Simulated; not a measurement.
# Te_O in Al2O3 (R-3c), charge +1, part 2 of 2

One charge state (+1) of a substitutional impurity in Al2O3 (R-3c), run in a cell of 80 host atoms with 1 O taken out and 1 Te put in.

Plane-wave PAW DFT, PBEsol; relaxation and single points of a defect supercell at fixed charge in a uniform background.

So far: Starting point; Relaxation, PBEsol.

**3. Single point**

Level of this step: plane-wave PAW DFT, PBEsol; single point of a charged defect supercell on the structure relaxed with PBEsol; PAW set soft_1.

Defect states can disperse in a cell of this size, so the energy is taken again at a 2×2×2 shifted mesh, on the relaxed structure. This run also reports how far each state near the gap is spread, and the spin density at the nuclei.

The sampling is now a 2×2×2 shifted mesh.

qp1_M1.point/input.yaml

```yaml
crystal:
  checkpoint: "../qp1_M1.relax.run"
  host: checkpoint
total_charge: 1
basis:
  ecutwfc: 420
  xc_grid: 2
hamiltonian:
  xc: pbesol
  pseudopotentials: { kind: paw, paw: { folder: soft_1 }, xc_functional: pbe }
kpoints:
  mp_grid: { grid: [2, 2, 2], shift: [0.5, 0.5, 0.5] }
magnetization:
  spin_polarized: true
  initial_magnetization: 1
  spin_locking: { lock_magnetization: hard }
scf:
  occupations: { method: fermi_dirac, width: 0.01 }
  max_iter: 100
output:
  forces: true
  eigenvalues: true
  charged_corrections:
    epsilon: [3.29, 3.29, 3.26]
    static_epsilon: [9.66, 9.66, 11.75]
    defect_position: [0.625, 0.277916, 0.472084]
  eigenstates: { localisation: true }
  populations: true
  efg: {}
  band_densities: [{ bands: [v1, v1] }, { bands: [c1, c1] }]
  write_density: true
  write_potential: true
  volumetric_format: npy
  elf: true
checkpoint:
  read: "../qp1_M1.relax.run"
  write: "../qp1_M1.point.run"
  compress: false
  write_wavefunctions: false
  write_every: 100000
```

The run is started by

```
> dft run input.yaml --threads 4 --pin off --max-ram 7536MiB --backend cpu --events-out ev --progress --plain --runs-dir out
```

Numbers of over 12 decimals in the logs are rounded to 6 here.

The log of the run:

```text
[...]
crystal.checkpoint: the structure is that of <dir>, a `relax` run, at its step 14: its result, under pbesol at a charge of 1 e; 80 atoms read, 0 with a starting moment; crystal.structure_sha256 for this input is
Te: output.efg is read without spin–orbit coupling, which moves field gradients at and beside such atoms by some per cent and up to a factor of two; PAW files take it under magnetization.noncollinear and magnetization.spin_orbit
[...]
Crystal: 80 atoms, lattice volume = 684.717 Å³
Basis set: ecut = 420 eV, 13355 PW (Γ), exchange–correlation on 144×144×144 points (8 copies of the dense FFT grid, shifted against one another)
Bands: 277, of which v1, the nominal top of the filled ones, is band 197 counted from 1 (196 counted from 0)
Symmetry: 1 space group operations
[...]
k-points: 4 of 8 (time reversal used)
[...]
Stability of the state it starts from, as read at its close in the collinear treatment: not read negative (Ritz values of 1 − χ₀K, real part plus size of imaginary part, from 1.1 to 1.5, by its mixing steps under no symmetry); [...]
Starting moments: Σ|m| = 1 μB on 80 of 80 sites; this step starts from the density that it was given
[...]
iter 1 solved again at ethr=2.88e-7 eV; its pass at ethr=3.10e-3 eV (dr2=1.13e-3 eV) is discarded
[...]
SCF iter   7: F=-50171.141631 eV  HF=-50171.141631 eV  |F-HF|=5.65e-9  |Δ(HF+E_count)|=   4.16e-9  Δρ=7.84e-7 (↑6.66e-7 ↓7.84e-7)  dr2=1.17e-8  dr2_m=1.58e-10  M=1.000 μB ∫|m|=1.082 μB  ethr=1.70e-11  ⟨swp⟩=7.2  Hψ=10956  notcnv=0
SCF 1 converged in 7 iterations: F = -50171.141631 eV  dr2 = 1.17e-8
[...]
SCF converged after 7 iterations
[...]
Magnetization: 1.0000 μB (197.0000 up, 196.0000 down)
Absolute magnetization: 1.0785 μB (∫|ρ↑−ρ↓|, with the PAW one-centre terms)
[...]
Per-site moments (μB) at R_I (Å): [(4.25902592650142e-5, 0.751661), (-0.000869827, 0.731694), (4.5023992593166474e-6, 0.751583), [... 77 left out ...]
Free energy (F): -50171.141631 eV
[...]
Internal energy: -50171.141631 eV  (E = F + TS)
E sigma→0 (E₀):  -50171.141631 eV
Fermi energy:    10.858040 (↑ 12.473838, ↓ 10.624271) eV
[...]
--- Forces (eV/Å), atoms counted from 1 ---
  atom   1  Al    -0.00060066    -0.00052448     0.00425108
  atom   2  Al    -0.01102193     0.00138940     0.01108106
  [... 13 atoms left out ...]
  atom  16  O      0.00925848     0.00270589     0.01337343
  [... 1 atom left out ...]
  atom  18  O     -0.00258847     0.01713941     0.00270574
  [... 22 atoms left out ...]
  atom  41  Al     0.00602867     0.03847082     0.00767411
  [... 3 atoms left out ...]
  atom  45  O     -0.00130768     0.00563346    -0.00192149
  [... 3 atoms left out ...]
  atom  49  Te    -0.03278178    -0.03316891    -0.02420990
  [... 3 atoms left out ...]
  atom  53  Al     0.00532700    -0.00831021     0.01153376
  atom  54  Al     0.01526467    -0.01354493    -0.00721740
  [... 2 atoms left out ...]
  atom  57  O      0.00579022     0.00529170    -0.00644780
  [... 22 atoms left out ...]
  atom  80  O      0.01342738     0.01071471     0.00786755
  max |Σ_I F_I| component: 1.28e-5 eV/Å
--- PAW observables at the nuclei: V_zz in 10²¹ V/m², potentials from the cell's mean, atoms counted from 1 ---
  [... 2 lines on atoms farther from the defect left out ...]
  atom   2  Al V_zz =    -3.249156   η = 0.3528   by run symmetry: allowed
            electrostatic potential = -1232.679744 V   contact ρ = 10083.092976 e/Å³   contact ρ_s (e/Å³): all electrons -0.084855, valence -0.085922
  [... 26 lines on atoms farther from the defect left out ...]
  atom  16  O  V_zz =    +3.165928   η = 0.9378   by run symmetry: allowed
[...]
atom  18  O  V_zz =    -4.085229   η = 0.3220   by run symmetry: allowed
[...]
atom  41  Al V_zz =    +3.326680   η = 0.9252   by run symmetry: allowed
[...]
atom  45  O  V_zz =    -3.240131   η = 0.5722   by run symmetry: allowed
[...]
atom  49  Te V_zz =   +74.584806   η = 0.2881   by run symmetry: allowed
[...]
atom  53  Al V_zz =    -1.320795   η = 0.8808   by run symmetry: allowed
[...]
atom  54  Al V_zz =    -3.316056   η = 0.5084   by run symmetry: allowed
[...]
atom  57  O  V_zz =    -2.576725   η = 0.8850   by run symmetry: allowed
[...]
atom  80  O  V_zz =    -3.666625   η = 0.9696   by run symmetry: allowed
[...]
F Makov-Payne    = n/a  (the rows are of the electrons' constant alone; dft place-levels tells what screens the charge)
[...]
--- Band table (eV; the first three rows and the last of 8) ---
[...]
[... further k-points left out ...]
--- Löwdin populations: 80 sites ---
  site symbol       q [e]    m [muB]
     0     Al      1.7338    -0.0003
     1     Al      1.9544    -0.0004
  [... 13 atoms left out ...]
    15      O      6.7676     0.0057
  [... 1 atom left out ...]
    17      O      6.7628     0.0193
  [... 22 atoms left out ...]
    40     Al      1.8994    -0.0020
  [... 3 atoms left out ...]
    44      O      6.7591     0.0531
  [... 3 atoms left out ...]
    48     Te     15.4081     0.5124
  [... 3 atoms left out ...]
    52     Al      1.8503     0.0721
    53     Al      1.8888     0.0014
  [... 2 atoms left out ...]
    56      O      6.7700     0.0222
  [... 22 atoms left out ...]
    79      O      6.7719     0.0212
  spilling = 0.007923 (of n_electrons = 393.000000)
--- Band densities, each state counted as filled ---
  window                                       electrons  max residual (eV)  cut levels
  bands: [v1, v1]                    1.000000 + 1.000000             2.6e-4           0
  bands: [c1, c1]                    1.000000 + 1.000000             2.1e-4           0
```

The job ended after 2.7 min (4 threads of Arm Neoverse V1, shared host; peak memory 4 GiB; 9.8 min of CPU time).

The column dr2 measures how far the density is from self-consistency, as an energy; F and HF (Harris–Foulkes) agree once it is small.

Under PBEsol at a 2×2×2 shifted mesh the largest force component on this structure is 0.04 eV/Å.

From eigenstates.tsv, first k-point; energies on the run's zero. The participation number counts the atoms that a state is spread over, of 80; bands count from 0.

| spin | band | energy (eV) | occupation | participation | largest share on | share |
| --- | --- | --- | --- | --- | --- | --- |
| down | 190 | 7.763 | 1.00 | 35.4 | O65 | 0.07 |
| down | 191 | 7.845 | 1.00 | 37.3 | O66 | 0.06 |
| down | 192 | 7.901 | 1.00 | 34.7 | O66 | 0.07 |
| down | 193 | 8.224 | 1.00 | 5.1 | O58 | 0.41 |
| down | 194 | 9.298 | 1.00 | 7.1 | Te49 | 0.32 |
| down | 195 | 10.089 | 1.00 | 6.3 | Te49 | 0.34 |
| down | 196 | 11.177 | 0.00 | 4.9 | Te49 | 0.40 |
| down | 197 | 14.399 | 0.00 | 75.0 | O19 | 0.03 |
| down | 198 | 15.689 | 0.00 | 43.5 | Al41 | 0.08 |
| down | 199 | 15.963 | 0.00 | 21.8 | Al41 | 0.14 |
| down | 200 | 16.357 | 0.00 | 26.9 | Al41 | 0.13 |
| up | 191 | 7.831 | 1.00 | 36.6 | O60 | 0.06 |
| up | 192 | 7.889 | 1.00 | 34.3 | O66 | 0.08 |
| up | 193 | 8.189 | 1.00 | 5.4 | O58 | 0.39 |
| up | 194 | 9.169 | 1.00 | 7.3 | Te49 | 0.32 |
| up | 195 | 9.970 | 1.00 | 6.5 | Te49 | 0.33 |
| up | 196 | 10.548 | 1.00 | 5.1 | Te49 | 0.39 |
| up | 197 | 14.387 | 0.00 | 75.0 | O19 | 0.03 |
| up | 198 | 15.618 | 0.00 | 29.2 | Al41 | 0.11 |
| up | 199 | 15.873 | 0.00 | 30.2 | Al41 | 0.11 |
| up | 200 | 16.266 | 0.00 | 23.4 | Te49 | 0.11 |
| up | 201 | 16.394 | 0.00 | 33.9 | Te49 | 0.08 |

Under PBEsol at the first k-point of a 2×2×2 shifted mesh, the highest filled state is spin up, spread over 5 of 80 atoms, and the lowest empty one, 0.63 eV above it, is spin down, spread over 5 of 80 atoms.

Valence electrons by atom (Löwdin), nearest atoms first, with the excess over far atoms of the same element, which can also hold differences between inequivalent host sites (the log counts sites from 0):

| atom | distance from the centre (Å) | electrons | excess |
| --- | --- | --- | --- |
| Te49 | 0.51 | 15.408 | - |
| Al53 | 2.10 | 1.850 | 0.118 |
| Al2 | 2.19 | 1.954 | 0.222 |
| Al54 | 2.26 | 1.889 | 0.156 |
| O16 | 2.56 | 6.768 | -0.003 |
| O80 | 2.60 | 6.772 | 0.001 |
| O18 | 2.65 | 6.763 | -0.008 |
| O45 | 2.67 | 6.759 | -0.011 |

The largest moments in the atoms' spheres: Te49 0.20, O65 0.17, O45 0.05, O57 0.02, O80 0.02, O18 0.02 μB.

Isotropic hyperfine couplings from the contact spin densities (Fermi contact term with core polarisation, no dipolar part), the largest:

| atom | isotope | distance from the centre (Å) | contact spin density (e/Å³) | A (MHz) |
| --- | --- | --- | --- | --- |
| Te49 | 125Te | 0.51 | 4.62 | -974.2 |
| Al53 | 27Al | 2.10 | 0.539 | 93.1 |
| O65 | 17O | 2.85 | 0.810 | -72.8 |
| O45 | 17O | 2.67 | 0.426 | -38.3 |
| O57 | 17O | 2.82 | 0.210 | -18.9 |
| O18 | 17O | 2.65 | 0.171 | -15.4 |
| Al2 | 27Al | 2.19 | -0.0849 | -14.7 |
| O80 | 17O | 2.60 | 0.156 | -14.0 |
| Al61 | 27Al | 4.72 | 0.0649 | 11.2 |
| O58 | 17O | 2.87 | 0.0948 | -8.5 |

Spin density in the ac plane at fractional y = 0.278, through the centre, with atoms of Al and O and Te within 0.45 Å of it.

Values in units of 1e-2 e/Å³, 13 rows by 16 columns, each cell a mean:
```
 0.0  0.0  0.0  0.0  0.0  0.0  0.0  0.0  0.0  0.1  0.1  0.0  0.0  0.0  0.0  0.0
 0.0  0.0  0.0  0.0  0.0  0.0  0.0  0.0  0.1  0.0  0.0  0.0  0.0  0.0  0.0  0.0
 0.0  0.0  0.0  0.0  0.0  0.0  0.0  0.0  0.0  0.0  0.0  0.0  0.0  0.0  0.0  0.0
 0.0  0.0  0.0  0.0  0.0  0.0  0.0  0.0  0.0  0.1  0.0  0.0  0.0  0.0  0.0  0.0
 0.0  0.0  0.0  0.0  0.0  0.0  0.0  0.0  0.0  0.4  0.5  0.1  0.0  0.0  0.0  0.0
 0.0  0.0  0.0  0.1  0.2  0.2  0.1  0.2  0.2  0.4  2.6  1.9  0.1  0.3  0.0  0.0
 0.0  0.2  0.3  0.1  0.2  0.3  0.7  0.3  2.7  2.8  1.9  1.9  1.2  0.3  0.2  0.0
 0.0  0.1  0.1  0.0  0.0  0.0  0.0  0.0  1.5  5.8  7.6  2.4  0.5  0.3  0.0  0.0
 0.0  0.0  0.0  0.0  0.0  0.0  0.0  0.0  0.1  1.1  3.8  3.5  0.3 -0.2  0.0  0.0
 0.0  0.0  0.0  0.0  0.0  0.0  0.0  0.0  0.0  0.0  0.2  0.8  0.6 -0.2 -0.1  0.0
 0.0  0.0  0.0  0.0  0.0  0.0  0.0  0.0  0.0  0.0  0.0  0.0  0.1  0.1  0.0  0.0
 0.0  0.0  0.0  0.0  0.0  0.0  0.0  0.0  0.0  0.0  0.0  0.0  0.0  0.0  0.0  0.0
 0.0  0.0  0.0  0.0  0.0  0.0  0.1  0.0  0.0  0.0  0.0  0.0  0.0  0.0  0.0  0.0
```
Columns run along a (10.3 Å), rows up along c (10.3 Å). Atoms in or near the plane, at fractional coordinates: Al at (0.32, 0.32), O at (0.13, 0.48), Al at (0.32, 0.82), O at (0.37, 0.53), O at (0.11, 0.98), Al at (0.91, 0.20), O at (0.87, 0.04), Te at (0.66, 0.43), Al at (0.82, 0.82), O at (0.63, 0.98).

ELF in the ac plane at fractional y = 0.278, through the centre, with atoms of Al and O and Te within 0.45 Å of it. It is the smooth field of the valence electrons, not physical close to the nuclei.

Ten even steps from '_' (0.01) to '@' (0.84), each cell a mean:
```
::##%%**##@@**::--%%@@@@@@**..==%%##==%%@@==::++@@@@@@%%--
..--##@@@@@@@@++..==%%%%##==....++%%%%%%@@%%--::**%%##**--
____::==##%%%%++..__::--::........--**%%@@@@==__..::--::..
----..__..----::________....--==--....--++++::________..::
**##**--____________......::++##%%**::____....______....--
**%%@@##--________..::--::::==##@@@@##::________..::::::::
--##@@@@##::________..::--::..==##@@@@++..________..::::..
..::**##**::____________....__..::==**==........__________
__....::::....----::__________..::----::..::++**==::______
::==++==::..::**%%##++::____..--++##%%**--::**%%%%##==..__
==%%@@@@##--::**@@@@@@##--..--++****##%%##--==%%@@@@%%==..
==%%%%##@@##::--##@@@@@@##----****==::--**++::++@@@@@@##::
::##@@++++@@##::==%%@@@@%%++::++**==..__..====::==%%@@%%==
..--##%%%%@@@@++..++%%%%##==..::**++--..__::++++..::====::
....::++%%@@@@##..__--==--..____::++++--::--**%%++..______
====::..::==**==..______....::::....--++++**##@@%%==....::
##%%##==..__....________..::==**++--..::++##@@@@%%==....==
##%%@@@@++..______....::::::==##%%%%==....--++**++..____--
==##@@@@%%==________..::::..::++%%@@%%--______....________
..--**%%%%==..__________....__..==####--........__________
::::::----::..::--::..__________..::::....--++==--....__..
**##**==::....==####++--____..--++++--....==%%%%%%**::..::
##@@@@@@##::..==%%@@@@%%==..::##@@@@%%++::--##@@@@@@##::::
++%%##**@@##::::**@@@@@@%%==::##@@##%%@@++::==%%@@@@@@**..
```
Columns run along a (10.3 Å), rows up along c (10.3 Å). Atoms in or near the plane, at fractional coordinates: Al at (0.32, 0.32), O at (0.13, 0.48), Al at (0.32, 0.82), O at (0.37, 0.53), O at (0.11, 0.98), Al at (0.91, 0.20), O at (0.87, 0.04), Te at (0.66, 0.43), Al at (0.82, 0.82), O at (0.63, 0.98).

Valence density in the ac plane at fractional y = 0.278, through the centre, with atoms of Al and O and Te within 0.45 Å of it. It is the smooth field of the valence electrons, not physical close to the nuclei.

Values in units of 1e0 e/Å³, 13 rows by 16 columns, each cell a mean:
```
0.4 2.8 4.0 0.8 0.2 0.8 1.3 0.5 0.3 2.7 5.2 1.3 0.3 0.8 1.2 0.4
0.2 0.2 0.4 0.4 0.2 0.1 0.2 0.2 0.2 0.2 0.7 0.7 0.2 0.1 0.2 0.2
0.5 0.4 0.1 0.1 0.1 0.1 0.2 0.3 0.7 0.6 0.1 0.1 0.1 0.1 0.2 0.3
0.4 0.7 0.3 0.1 0.1 0.1 0.2 0.2 0.4 0.7 0.4 0.1 0.1 0.1 0.2 0.2
0.1 0.3 0.2 0.2 0.2 0.1 0.1 0.1 0.1 0.3 0.3 0.2 0.3 0.3 0.1 0.1
0.4 1.0 0.5 0.2 0.7 1.4 0.5 0.1 0.3 0.6 0.7 0.3 0.5 1.7 1.0 0.2
0.6 4.1 4.6 0.7 0.5 2.2 1.9 0.4 0.3 1.5 5.7 2.5 0.4 0.8 1.4 0.5
0.2 0.9 2.7 1.3 0.3 0.4 0.6 0.3 0.2 0.5 4.3 5.9 0.9 0.2 0.2 0.2
0.3 0.2 0.2 0.2 0.2 0.1 0.2 0.2 0.2 0.2 0.3 0.7 0.7 0.4 0.1 0.2
0.7 1.0 0.3 0.1 0.1 0.1 0.2 0.3 0.6 0.6 0.2 0.1 0.2 0.2 0.2 0.2
0.3 0.6 0.5 0.1 0.1 0.1 0.1 0.1 0.2 0.4 0.3 0.1 0.1 0.1 0.1 0.1
0.4 0.5 0.2 0.2 0.3 0.4 0.2 0.1 0.2 0.3 0.2 0.2 0.5 0.6 0.2 0.2
1.0 3.9 1.9 0.3 0.5 2.1 1.4 0.3 0.7 2.9 1.9 0.3 0.7 2.7 1.7 0.3
```
Columns run along a (10.3 Å), rows up along c (10.3 Å). Atoms in or near the plane, at fractional coordinates: Al at (0.32, 0.32), O at (0.13, 0.48), Al at (0.32, 0.82), O at (0.37, 0.53), O at (0.11, 0.98), Al at (0.91, 0.20), O at (0.87, 0.04), Te at (0.66, 0.43), Al at (0.82, 0.82), O at (0.63, 0.98).

From the caveats of place-levels on the PBEsol run of this state at a 2×2×2 shifted mesh, each cut to its opening words:

- charge +1 (1 μB): its alignment with the host at atomic sites is doubtful: the mean over the far sites moves by -0.0731 eV from their farther parts to their nearer, more than [...]
- charge +1 (1 μB): its displacements don't fall off away from the defect: farther atoms stand 0.041 Å off the host's places

**4. Results**

```json
{"charge": "+1", "total moment": "1.00 μB, locked in the input", "energy gained in the first finished relaxation of this state as set up": "17.41 eV, from the randomly displaced start", "largest displacement from the ideal sites": "1.11 Å", "neighbours of Te49": "Al 2.34, Al 2.36, Al 2.38, O 2.40, Al 2.58, O 2.67 Å", "correction by place-levels, image charge and alignment (PBEsol)": "0.60 eV", "move of Te49 off its site": "0.51 Å", "highest filled state at the first k-point": "spin up, spread over 5 of 80 atoms", "lowest empty state at the first k-point": "0.63 eV above it, spin down, spread over 5 of 80 atoms", "largest contact hyperfine coupling": "-974 MHz (125Te, Te49)"}
```

At charge +1 the cell relaxes by 17.41 eV from its start (a figure that depends in part on that start) in its first finished relaxation; after the last one (PBEsol) atoms stand up to 1.11 Å from the ideal sites; at the first k-point the highest filled state is spread over 5 of 80 atoms and the lowest empty one lies 0.63 eV above it. place-levels (PBEsol) holds charge +1 at 1 μB, and puts (+1/0) at 2.75 eV above the valence top, with a gap of 6.04 eV. The energy fell by 17.413 eV from the randomly displaced start; against the sites as typed, Al41 ends farthest off, by 1.11 Å, once the mean shift is taken out. Against a neutral run at the same places, place-levels reads the difference in charge as narrow (1.35 Å where it is widest against the cell, wide from 1.36 Å); the carrier so read can be that of either run. What this leaves open: PBEsol makes the gap too small and tends to spread out bound carriers; spin–orbit coupling, which can matter with heavy atoms, is left out.

[Logs are printed without paths, hosts, clocks, repeated set-up lines and the standing remarks that a program may print on its own settings, such as how far it seeks lower states.]

[Hosts, paths, dates, database ids (printed as entryN), source tags and the programs' standing remarks are cut or masked in the printed files.]

[A defect's name tells the site on which it was built; relaxed atoms can leave that site.]

[For some hosts the program warned that the k-mesh of the response run may be too coarse for force constants and the static dielectric constant; such warnings are not shown here.]
